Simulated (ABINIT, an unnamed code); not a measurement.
# ScHO2 (R-3m): one GW calculation in two programs, part 2 of 3

At matched settings, how closely do two programs agree for ScHO2 (R-3m)?

ABINIT 10.8.3 and the unnamed code; PBEsol and many-body steps on it, plane waves. Known limits of the many-body steps: not at the basis limit.

So far. Step 3 (Screening, 4×4×4 mesh, 61 bands, screening to 141.5 eV): Local fields lower ε∞ by 8 %. Step 4 (ABINIT, norm-conserving, Godby-Needs plasmon pole): The gap on the mesh goes from 4.08 eV to 6.63 eV, a correction of +2.55 eV.

**6. ABINIT, norm-conserving, contour deformation**

This step: G0W0 on PBEsol, plane waves, norm-conserving pseudopotentials.

run.abi

```
acell 3*1.0 Angstrom
rprim 
  1.616589043500 0.933338119408 4.530924155205
  -1.616589043500 0.933338119408 4.530924155205
  0.000000000000 -1.866676238893 4.530924155189
ntypat 3
znucl 21 1 8
natom 4
typat 1 2 3 3
xred 
  0.000000000000 0.000000000000 0.000000000000
  0.500000000000 0.500000000000 0.500000000000
  0.589701000000 0.589701000000 0.589701000000
  0.410299000000 0.410299000000 0.410299000000
pp_dirpath "pseudos"
pseudos "Sc.upf, H.upf, O.upf"
ecut 36
ngkpt 4 4 4
nshiftk 1
shiftk 0 0 0
kptopt 1
chksymbreak 0
istwfk *1
occopt 1
irdwfk 1
optdriver 4
nband 61
gwcalctyp 2
ecutsigx 36
symsigma 1
nkptgw 4
kptgw 
  0.5000000000 0.5000000000 0.5000000000
  0.5000000000 0.5000000000 0.0000000000
  0.2500000000 0.2500000000 0.0000000000
  0.0000000000 0.0000000000 0.0000000000
bdgw 
  11 14
  11 14
  11 14
  10 15
ecuteps 5.2
irdscr 1
indata_prefix "in"
outdata_prefix "out"
tmpdata_prefix "tmp"
```

Started as:

```bash
$ OMP_NUM_THREADS=1 mpirun -n 4 abinit run.abi > log
```

Numbers of over 12 decimals in the logs are rounded to 6 here.

The program printed:

```text
.Version 10.8.3 of ABINIT. v10.8.2 released Aug 2026.

 Symmetries : space group R-3 m (#166); Bravais hR (rhombohedral)
[... echo of the input left out ...]
== DATASET  1 ==================================================================
-   mpi_nproc: 4, omp_nthreads: 1 (-1 if OMP is not activated)

--- !DatasetInfo
iteration_state: {dtset: 1, }
dimensions: {natom: 4, nkpt: 13, mband: 61, nsppol: 1, nspinor: 1, nspden: 1, mpw: 2864, }
cutoff_energies: {ecut:  36.0, pawecutdg:  -1.0, }
electrons: {nelect:   2.40000000E+01, charge:   0.00000000E+00, occopt:   1.00000000E+00, tsmear:   1.00000000E-02, }

 SIGMA: Calculation of the GW corrections

 Based on a program developped by R.W. Godby, V. Olevano, G. Onida, and L. Reining.
 Incorporated in ABINIT by V. Olevano, G.-M. Rignanese, and M. Torrent.
.Using double precision arithmetic ; gwpc =  8

[... cell and pseudopotentials left out ...]
--------------------------------------------------------------------------------

 ==== K-mesh for the wavefunctions ====
 Number of points in the irreducible wedge :    13
[... list of points left out ...]
 Together with 12 symmetry operations and time-reversal symmetry
 yields    64 points in the full Brillouin Zone.

 ==== Q-mesh for screening function ====
 Number of points in the irreducible wedge :    13
[... list of points left out ...]
 Together with 12 symmetry operations and time-reversal symmetry
 yields    64 points in the full Brillouin Zone.

 vcoul_init : cutoff-mode = AUXILIARY_FUNCTION
 q-points for optical limit:   1
     1)      0.000010    0.000020    0.000030
 setmesh: FFT mesh size selected  =    50x   50x   50
          total number of points  =       125000

 Number of electrons calculated from density =   24.0000; Expected =   24.0000
[...]
matrix elements of self-energy operator (all in [eV])

 Perturbative Calculation

--- !SelfEnergy_ee
iteration_state: {dtset: 1, }
kpoint     : [   0.500,    0.500,    0.500, ]
spin       : 1
KS_gap     :    4.934
QP_gap     :    7.869
Delta_QP_KS:    2.935
data: !SigmaeeData |
     Band     E0 <VxcDFT>   SigX SigC(E0)      Z dSigC/dE  Sig(E)    E-E0       E
       11   3.067 -19.951 -25.357   4.706   0.757  -0.321 -20.481  -0.530   2.536
       11   0.000   0.000   0.000   0.000   0.000   0.000   0.000   0.000   0.000
       12   3.067 -19.951 -25.357   4.706   0.757  -0.321 -20.481  -0.530   2.536
[...]
--- !SelfEnergy_ee
iteration_state: {dtset: 1, }
kpoint     : [   0.500,    0.500,    0.000, ]
spin       : 1
KS_gap     :    4.687
QP_gap     :    7.282
Delta_QP_KS:    2.595
data: !SigmaeeData |
     Band     E0 <VxcDFT>   SigX SigC(E0)      Z dSigC/dE  Sig(E)    E-E0       E
[...]
--- !SelfEnergy_ee
iteration_state: {dtset: 1, }
kpoint     : [   0.250,    0.250,    0.000, ]
spin       : 1
KS_gap     :    4.632
QP_gap     :    7.230
Delta_QP_KS:    2.598
data: !SigmaeeData |
     Band     E0 <VxcDFT>   SigX SigC(E0)      Z dSigC/dE  Sig(E)    E-E0       E
[...]
--- !SelfEnergy_ee
iteration_state: {dtset: 1, }
kpoint     : [   0.000,    0.000,    0.000, ]
spin       : 1
KS_gap     :    4.782
QP_gap     :    7.130
Delta_QP_KS:    2.347
data: !SigmaeeData |
     Band     E0 <VxcDFT>   SigX SigC(E0)      Z dSigC/dE  Sig(E)    E-E0       E
[...]
15   7.972 -17.763  -9.560  -5.089   0.768  -0.302 -15.372   2.392  10.364
       15   0.000   0.000   0.000   0.000   0.000   0.000   0.000   0.000   0.000

== END DATASET(S) ==============================================================
================================================================================

 -outvars: echo values of variables after computation  --------
           etotal      0.0000000000E+00
            nband          61
             nkpt          13
          spgroup         166
 [... the other variables as echoed above ...]

 Calculation completed.
```

This step gave:

| Item | Value |
| --- | --- |
| G0W0 gap on the mesh | 6.608 eV |
| starting gap on the mesh | 4.075 eV |
| k of the valence top | 0, 0, 0 |
| k of the conduction bottom | 0.5, 0.5, 0 |
| Z at the valence top | 0.765 |
| Z at the conduction bottom | 0.783 |
| least direct G0W0 gap on the computed points | 7.13 eV |

Against G0W0 in ABINIT (4×4×4 mesh, 61 bands, screening to 141.5 eV, Godby-Needs plasmon pole), the gap moves by −0.021 eV.

**7. The unnamed code, norm-conserving, Godby-Needs plasmon pole**

This step: unnamed code; G0W0 on PBEsol, plane waves, norm-conserving pseudopotentials.

Now the one-shot GW correction: screening in the RPA, then the self-energy of the levels asked for.

input.yaml

```yaml
crystal:
  lattice:
    - [1.6165890435, 0.9333381194, 4.5309241552]
    - [-1.6165890435, 0.9333381194, 4.5309241552]
    - [0.0, -1.8666762389, 4.5309241552]
  atoms:
    - { symbol: Sc, position: [0.0, 0.0, 0.0] }
    - { symbol: H, position: [0.5, 0.5, 0.5] }
    - { symbol: O, position: [0.589701, 0.589701, 0.589701] }
    - { symbol: O, position: [0.410299, 0.410299, 0.410299] }
kpoints:
  mp_grid: { grid: [4, 4, 4] }
hamiltonian:
  xc: pbesol
  pseudopotentials: { kind: nc, accuracy: standard }
scf:
  occupations: { method: fixed }
gw:
  n_empty_bands: 49
  ecut_chi: 141.5
  qp_bands: [v2, c2]
  qp_kpoints:
    - [0.5, 0.5, 0.5]
    - [0.5, 0.5, 0.0]
    - [0.25, 0.25, 0.0]
    - [0.0, 0.0, 0.0]
  screening: { model: godby_needs }
  pair_densities: pseudo
  plasmon_pole_fit_frequency: 28.4037
basis:
  ecutwfc: 979.61
```

Started as:

```bash
$ dft run input.yaml --threads 4 --pin off --max-ram 5529MiB --backend cpu --events-out ev --progress --plain --runs-dir out
```

The program printed:

```text
Warning: basis.ecutwfc = 979.61 eV is below the records' recommended 1142.878222 eV, and the density's cutoff is lower with it unless basis.ecutrho_ratio is high enough to keep the records' density cutoff: compare with a run at a higher cutoff
Engine: dft, aarch64-unknown-linux-gnu
Pseudopotentials: kind: nc
Pseudopotential: Sc, nc, valence charge 11, recommended cutoff 1061.244064 eV (normal), Sc.nc.paw (PseudoDojo's, or run here from an input of PseudoDojo's; its table is named by hamiltonian.pseudopotentials.accuracy)
Pseudopotential: H, nc, valence charge 1, recommended cutoff 979.609905 eV (normal), H.nc.paw (PseudoDojo's, or run here from an input of PseudoDojo's; its table is named by hamiltonian.pseudopotentials.accuracy)
Pseudopotential: O, nc, valence charge 6, recommended cutoff 1142.878222 eV (normal), O.nc.paw (PseudoDojo's, or run here from an input of PseudoDojo's; its table is named by hamiltonian.pseudopotentials.accuracy)
Functional definition: PBEsol
  exchange = pbesol_x
  correlation = pbesol_c
Crystal: 4 atoms, lattice volume = 41.018 Å³
Basis set: ecut = 979.61 eV, 2831 PW (Γ)
Bands: 16, of which v1, the nominal top of the filled ones, is band 12 counted from 1 (11 counted from 0)
Symmetry: 12 space group operations
Space group: R-3m (ITA 166), of the structure as read, at distance tolerance 3.4e-5 Å
k-points: 13 of 64
Non-local potential: Sc, projectors of the file, l = 0: 2, l = 1: 2, l = 2: 2
Non-local potential: H, projectors of the file, l = 0: 2, l = 1: 1
Non-local potential: O, projectors of the file, l = 0: 2, l = 1: 2, l = 2: 1
Initial density: superposition of atomic densities (chi_scale 0.1, normalization cell, long waves kept (reshape's long-wave potential 0.03 eV rms))
Initial wavefunctions: pseudopotential atomic-orbital guess
Functional: x = pbesol(κ = 0.804, μ = 0.123457), c = pbesol(β = 0.046)
SCF iter   1: F=—  HF=-2235.140131 eV  |F-HF|=—  |Δ(HF+E_count)|=         —  Δρ=6.84e-2  dr2=3.42e0  ethr=3.10e-3  ⟨swp⟩=4.9  Hψ=965  notcnv=0  defer=9
preconditioner: auto → none  [insulator: Δε(μ)=3.335 eV  Ē_g=10.310 eV  n_scr=14 (ndim 8)  ℏωp=23.2 eV  f_vac=0.000  ε∞_Penn≈6.1]
SCF iter   2: F=—  HF=-2234.082355 eV  |F-HF|=—  |Δ(HF+E_count)|=    1.06e0  Δρ=3.17e-2  dr2=5.31e-1  ethr=3.10e-3  ⟨swp⟩=3.0  Hψ=551  notcnv=0  defer=15
SCF iter   3: F=—  HF=-2233.994069 eV  |F-HF|=—  |Δ(HF+E_count)|=   8.83e-2  Δρ=2.46e-2  dr2=1.40e-1  ethr=2.21e-3  ⟨swp⟩=3.2  Hψ=411  notcnv=0  defer=23
SCF iter   4: F=—  HF=-2233.971991 eV  |F-HF|=—  |Δ(HF+E_count)|=   2.21e-2  Δρ=7.28e-3  dr2=1.34e-2  ethr=5.85e-4  ⟨swp⟩=2.2  Hψ=384  notcnv=0  defer=25
SCF iter   5: F=—  HF=-2233.973218 eV  |F-HF|=—  |Δ(HF+E_count)|=   1.23e-3  Δρ=2.77e-3  dr2=1.96e-3  ethr=5.59e-5  ⟨swp⟩=2.1  Hψ=369  notcnv=0  defer=25
SCF iter   6: F=—  HF=-2233.973466 eV  |F-HF|=—  |Δ(HF+E_count)|=   2.48e-4  Δρ=6.91e-4  dr2=1.09e-4  ethr=8.18e-6  ⟨swp⟩=2.5  Hψ=360  notcnv=0  defer=25
SCF iter   7: F=—  HF=-2233.973506 eV  |F-HF|=—  |Δ(HF+E_count)|=   3.95e-5  Δρ=5.42e-5  dr2=1.24e-6  ethr=4.56e-7  ⟨swp⟩=2.2  Hψ=370  notcnv=0  defer=25
SCF iter   8: F=—  HF=-2233.973506 eV  |F-HF|=—  |Δ(HF+E_count)|=   5.65e-7  Δρ=2.15e-5  dr2=1.37e-7  ethr=5.15e-9  ⟨swp⟩=2.8  Hψ=352  notcnv=0
SCF iter   9: F=-2233.973506 eV  HF=-2233.973506 eV  |F-HF|=2.69e-9  |Δ(HF+E_count)|=   3.20e-8  Δρ=4.98e-6  dr2=3.68e-9  ethr=4.17e-10  ⟨swp⟩=5.1  Hψ=786  notcnv=0
SCF 1 converged in 9 iterations: F = -2233.973506 eV  dr2 = 3.68e-9
NSCF: frozen V_eff on 13 k-points
G₀W₀ screening: q 1/13
[... further progress lines ...]
NSCF: frozen V_eff on 1 k-points
NSCF: frozen V_eff on 1 k-points
[...]
SCF converged after 9 iterations
Free energy (F): -2233.973506 eV
Harris-Foulkes:  -2233.973506 eV  (|F-HF|=2.69e-9)
Internal energy: -2233.973506 eV  (E = F + TS)
E sigma→0 (E₀):  -2233.973506 eV
Fermi energy:    5.667536 eV
--- Per-component energies (eV) ---
  E_band       = -203.352971
  E_kinetic    = 1091.386260
  E_local      = -1926.027768  (includes V_loc(G=0)·N_el)
  E_nonlocal   = -77.576358
  E_hartree    = 599.226479
  E_xc         = -453.400210
  E_vxc        = -489.589031  (∫ρ·V_xc dr)
  E_ewald      = -1467.581909
  E_smearing   = -0.000000  (= −TS)
  E_closure    = -0.000000  (closes the sum)
  Σ components = -2233.973506   (vs F -2233.973506, Δ=0.00e0)
--- Band table (eV; the first three rows and the last of 13) ---
  k-point 0: bands = [... 8 lower, 3.5441, 5.2199, 5.2199, 5.6224, 10.3988, 10.5656, 10.5656, 11.8020]
  k-point 1: bands = [... 8 lower, 3.7603, 3.8199, 4.9105, 5.6274, 10.2619, 10.9244, 11.2305, 13.0938]
  k-point 2: bands = [... 8 lower, 3.7188, 4.5082, 4.5160, 4.9792, 10.0949, 11.3131, 11.7089, 13.3851]
  k-point 12: bands = [... 8 lower, 3.2705, 3.2705, 5.6675, 5.6675, 10.5943, 10.5943, 11.3926, 12.8759]
--- G₀W₀: ω_p = 28.4037 eV, 64 q-points, 49 empty bands' worth ---
  eigenvalues of the whole cell's RPA ε∞ on this k-mesh (on a slab, of 1 + 4πα/V) = 3.7949, 4.0005, 4.0005; static W/v taken at q = 0 is 0.252028
  GN-PPA: 476616/1582213 pairs with Re ω̃² < 0 across q-mesh
  bands read: the sum over 61 bands ends inside a degenerate multiplet in 1 slot, whose members it reads at an even weight; the widest, k=7: bands 61 to 62 (counted from 1) at 1/2 each
    ik  band        ε_KS         Σx   Σc(E_QP)       V_xc       Z   E_QP_lin       E_QP  E_QP is
     0    11      5.2199   -25.1127     4.9943   -19.4716  0.7855     4.5706     4.5732  root
     0    12      5.6224   -25.0626     4.5217   -20.0695  0.7932     5.1499     5.1510  root
     0    13     10.3988    -8.0365    -5.2193   -15.1669  0.8170    12.3311    12.3099  root
     0    14     10.5656    -9.5648    -5.7802   -17.7657  0.8042    13.0100    12.9863  root
     3    11      4.7980   -24.5884     4.9125   -18.9890  0.7860     4.1085     4.1111  root
     3    12      5.4307   -25.0778     4.6248   -19.9410  0.7908     4.9172     4.9187  root
     3    13     10.0563    -9.0596    -5.2539   -16.4358  0.8117    12.1998    12.1788  root
     3    14     11.1800   -10.3667    -5.6497   -18.4448  0.7991    13.6316    13.6084  root
     6    11      4.5055   -24.6814     5.0766   -18.8110  0.7855     3.7090     3.7117  root
     6    12      5.0549   -24.7454     4.6301   -19.5203  0.7918     4.4579     4.4600  root
     6    13      9.7367    -9.1548    -5.0333   -16.2235  0.8129    11.7919    11.7719  root
     6    14     11.4205   -10.0961    -6.1007   -18.7747  0.7957    14.0317    13.9984  root
    12    11      5.6675   -25.4585     4.9371   -19.9486  0.7861     5.0928     5.0948  root
    12    12      5.6675   -25.4585     4.9371   -19.9486  0.7861     5.0928     5.0948  root
    12    13     10.5943    -9.5957    -5.8118   -17.8471  0.8037    13.0549    13.0339  root
    12    14     10.5943    -9.5957    -5.8118   -17.8471  0.8037    13.0549    13.0339  root
```

It took 19 s on 4 threads; peak memory 0.39 GiB.

The column dr2 measures how far the density is from self-consistency, as an energy; F and HF (Harris–Foulkes) agree once it is small.

This step gave:

```yaml
g0w0_gap_on_the_mesh: 6.621 eV
starting_gap_on_the_mesh: 4.069 eV
z_at_the_valence_top: 0.7932
z_at_the_conduction_bottom: 0.8129
k_of_the_valence_top: 0, 0, 0
k_of_the_conduction_bottom: 0, -0.5, -0.5
gap_by_the_linearised_equation: 6.642 eV
```

Against G0W0 in ABINIT (4×4×4 mesh, 61 bands, screening to 141.5 eV, Godby-Needs plasmon pole), the gap moves by −0.008 eV.

(Part 2 of 3 ends here.)

[Paths, hosts, dates, memory and timing lines, banners, echoed tables and standing remarks are left out of the program output.]

[Logs are printed without paths, hosts, clocks, repeated set-up lines and the standing remarks that a program may print on its own settings, such as how far it seeks lower states.]

[Runs of the session that timed out or met a known fault of the program may be left out.]

[Hosts, paths, dates, database ids (printed as entryN), source tags and the programs' standing remarks are cut or masked in the printed files.]

[G0W0 gaps are taken among the corrected bands and points alone; a level outside them can change the order at an edge.]

[Where the unnamed code stands beside ABINIT at settings called matched, ABINIT's density can come from a denser mesh and the files from another edition; pairs whose starting gaps differed by over 0.03 eV were left out, so agreement reads better than it is.]
